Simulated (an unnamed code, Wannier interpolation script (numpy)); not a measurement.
# SnP: cost and accuracy of the Hall conductivities, part 2 of 2

Aim: repeat the whole chain for SnP with tighter settings, and see what each step buys.

unnamed code; PBEsol, plane waves, spinors with spin–orbit coupling; Wannier interpolation.

So far. Step 8 (The state with spin–orbit coupling, the unnamed code): Against the run before, the free energy moves by -4.4 meV an atom.

## (9) Overlaps and projections

Level of this step: PBEsol plane-wave DFT on spinors with spin-orbit coupling, PAW potentials; Wannier functions (unnamed code).

The Wannier step is made anew for this run.

Trial orbitals: Sn 5s, Sn 5p, P 3s and P 3p (16 spinor functions). The windows are counted from the Fermi energy of the run before: outer to 13.0 eV above it, frozen to 2.4 eV.

Input file input.yaml:

```yaml
crystal:
  lattice:
    - [0.0, 2.7793363473, 2.7793363473]
    - [2.7793363473, 0.0, 2.7793363473]
    - [2.7793363473, 2.7793363473, 0.0]
  atoms:
    - { symbol: Sn, position: [0.5, 0.5, 0.5] }
    - { symbol: P, position: [0.0, 0.0, 0.0] }
kpoints:
  mp_grid: { grid: [8, 8, 8] }
scf:
  occupations: { method: fermi_dirac, width: 0.05 }
  n_extra_bands: 9
  max_iter: 120
hamiltonian:
  xc: pbesol
magnetization:
  noncollinear: true
  spin_orbit: true
checkpoint:
  read: ck
output:
  wannier:
    kmesh: [5, 5, 5]
    projections:
      - { species: Sn, l: s, shell: 5 }
      - { species: Sn, l: p, shell: 5 }
      - { species: P, l: s, shell: 3 }
      - { species: P, l: p, shell: 3 }
    seedname: w
    disentanglement: { window: [-3.16, 23.13], frozen_window: [-3.16, 12.55] }
```

Run with:

```console
> dft run input.yaml --threads 4 --pin off --max-ram 9216MiB --backend cpu --events-out ev --progress --plain --runs-dir out
```

Numbers of over 12 decimals in the logs are rounded to 6 here.

The log of the run:

```text
[...]
Crystal: 2 atoms, lattice volume = 42.939 Å³
Basis set: ecut = 420 eV, 869 PW (Γ)
Bands: 28, of which v1, the nominal top of the filled ones, is band 19 counted from 1 (18 counted from 0)
Symmetry: 48 space group operations + 48 with time reversal
[...]
k-points: 29 of 512
Projection manifold: j_resolved (fully-relativistic pseudo-atomic orbitals)
[...]
k-point 0: bands = [... 15 lower, 8.7263, 8.9524, 8.9524, 8.9524, 8.9524, 15.6047, 15.6047, 15.8537, ... 5 higher]
  k-point 1: bands = [... 15 lower, 8.8219, 8.9653, 8.9653, 10.2736, 10.2736, 14.4429, 14.4429, 14.8578, ... 5 higher]
  k-point 2: bands = [... 15 lower, 8.9269, 9.0398, 9.0398, 11.0949, 11.0949, 12.9690, 12.9690, 13.3392, ... 5 higher]
  k-point 28: bands = [... 15 lower, 5.0026, 5.1283, 5.1283, 10.9654, 10.9654, 12.5628, 12.5628, 15.7665, ... 5 higher]
[key lines of the parts left out:]
SCF converged after 3 iterations
Magnetization: |M| = 0.0000 μB,  M = (+0.0000, +0.0000, +0.0000) μB
Free energy (F): -6692.010246 eV
Fermi energy:    10.132285 eV
```

Wall time 3.3 s (4 threads of AMD EPYC 9R14 (Zen 4), shared host); peak memory 0.63 GiB.

The run warns that some states missed the solver's threshold; the test on the path below shows whether that reached the model.

The run wrote the overlaps, projections and energies for the next step.

## (10) Berry-phase sums

The script again builds its own model from the overlaps and sums it.

Input file berry.in:

```
seed = w
model = projections
fermi_energy = 10.13228
temperature = 300
threads = 4
electrons = 9
meshes = 30 30 30  65 65 65  100 100 100
reduce_mesh = true
outer_window = -3.16 22.20
frozen_window = -3.16 12.94
subspace_iterations = 15
spread_steps = 150
start = atomic
broadening = 0.1
bands_file = bands.tsv
path = 0 0 0  0.5 0 0.5  0.625 0.25 0.625  0.375 0.375 0.75  0 0 0  0.5 0.5 0.5
check_window = 1.5
```

Run with:

```console
> python berry.py berry.in
```

The log of the run:

```text
Wannier interpolation of Berry-phase quantities

 bands 40, functions 16, k-points 125 (5 5 5), neighbours 8
 states in the outer window: 20 to 28; frozen: 10 to 14
 subspace: Omega_I = 25.9117 A^2 after 15 iterations; least singular value of the projections 5.38e-05; spread descent 150 steps; share on the trial orbitals 0.9867
 total spread 39.0650 A^2
   n      centre (A)                     spread (A^2)
   1    2.7793    2.7793    2.7793     1.6257
   2    2.7794    2.7793    2.7794     1.6263
   3    2.7795    2.7796    2.7795     3.1637
   4    2.7792    2.7791    2.7792     3.1631
   5    2.7789    2.7794    2.7788     3.7997
   6    2.7798    2.7792    2.7805     3.7992
[...]
sums are averaged over 96 operations of the point group (48 with time reversal)
 Fermi level of the model for 9 electrons at 300 K: 10.1311 eV (-1 meV from the typed one)

 bands on the path within 1.5 eV of the Fermi level: miss against the run's own, r.m.s. 62.4 meV, largest 192 meV (414 levels)
 model ready after 4 s

 anomalous Hall conductivity at the Fermi level (S/cm)
   mesh            T = 0: yz          zx          xy    |  T: yz          zx          xy       seconds   points summed
   30   30   30          0.0         0.0         0.0  |         0.0         0.0         0.0       2.3     27000
   65   65   65          0.0         0.0         0.0  |         0.0         0.0         0.0       1.0     10500
  100  100  100          0.0         0.0         0.0  |         0.0         0.0         0.0       2.7     32000
 mesh 30 30 30: spin Hall z:xy x:yz y:zx      98.4      98.4      98.4; orbital    -938.0    -938.0    -938.0; Nernst   0.000   0.000   0.000
 mesh 65 65 65: spin Hall z:xy x:yz y:zx      99.0      99.0      99.0; orbital    -937.0    -937.0    -937.0; Nernst   0.000   0.000   0.000
 mesh 100 100 100: spin Hall z:xy x:yz y:zx      99.0      99.0      99.0; orbital    -937.4    -937.4    -937.4; Nernst   0.000   0.000   0.000
 largest part removed by the averaging on the shifted mesh 30 30 30 (noise of model and mesh): ahc 0, shc 4, ohc 17

 at the Fermi level, T = 300 K: states below 9.000, density of states 0.622 /eV a cell
[...]
plasma energies xx yy zz (eV):    8.867    8.867    8.867
[...]
spin Hall conductivity ((hbar/e) S/cm); rows current, columns field
   x         0.0        0.0        0.0
             0.0        0.0       99.0
             0.0      -99.0        0.0
   y         0.0        0.0      -99.0
             0.0        0.0        0.0
            99.0        0.0        0.0
   z         0.0       99.0        0.0
           -99.0        0.0        0.0
             0.0        0.0        0.0
 orbital (atom-centred) Hall conductivity ((hbar/e) S/cm); rows current, columns field
   x         0.0        0.0        0.0
             0.0        0.0     -937.4
             0.0      937.4        0.0
   y         0.0        0.0      937.4
             0.0        0.0        0.0
          -937.4        0.0        0.0
   z         0.0     -937.4        0.0
           937.4        0.0        0.0
             0.0        0.0        0.0
[...]
done after 11 s
```

Elapsed: 11 s, on 4 threads; peak memory 0.18 GiB; 30 s of CPU time.

The model misses the run's bands near the Fermi energy by more than 50 meV r.m.s. or 400 meV, so its sums are not taken as properties.

Numbers from this step:

| Quantity | Value |
| --- | --- |
| least singular value of the projections | 5.38e-5 |
| miss along the path near the Fermi energy, r.m.s. | 0.06245 eV |
| miss along the path near the Fermi energy, largest | 0.1923 eV |

## (11) Outcome

```json
{
  "comparison": "none obtained"
}
```

Fewer than two runs gave values that stand (420 eV, SCF 5×5×5, Wannier 4×4×4: the model's Fermi energy moved too far, 420 eV, SCF 7×7×7, Wannier 4×4×4: the model missed its limits and 420 eV, SCF 8×8×8, Wannier 5×5×5: the model missed its limits), so the series gives no comparison.

[Logs and program files are shortened in this print: banners, set-up blocks, solver, clock and traceback lines can be left out without a mark of their own.]

[Logs are printed without paths, hosts, clocks, repeated set-up lines and the standing remarks that a program may print on its own settings, such as how far it seeks lower states.]

[Hosts, paths, dates, database ids (printed as entryN), source tags and the programs' standing remarks are cut or masked in the printed files.]

[Where a cell is said to come from a database of computed structures, the database is the Materials Project.]

[Lattice constants of own cells that a recipe calls measured were typed without a cited source.]
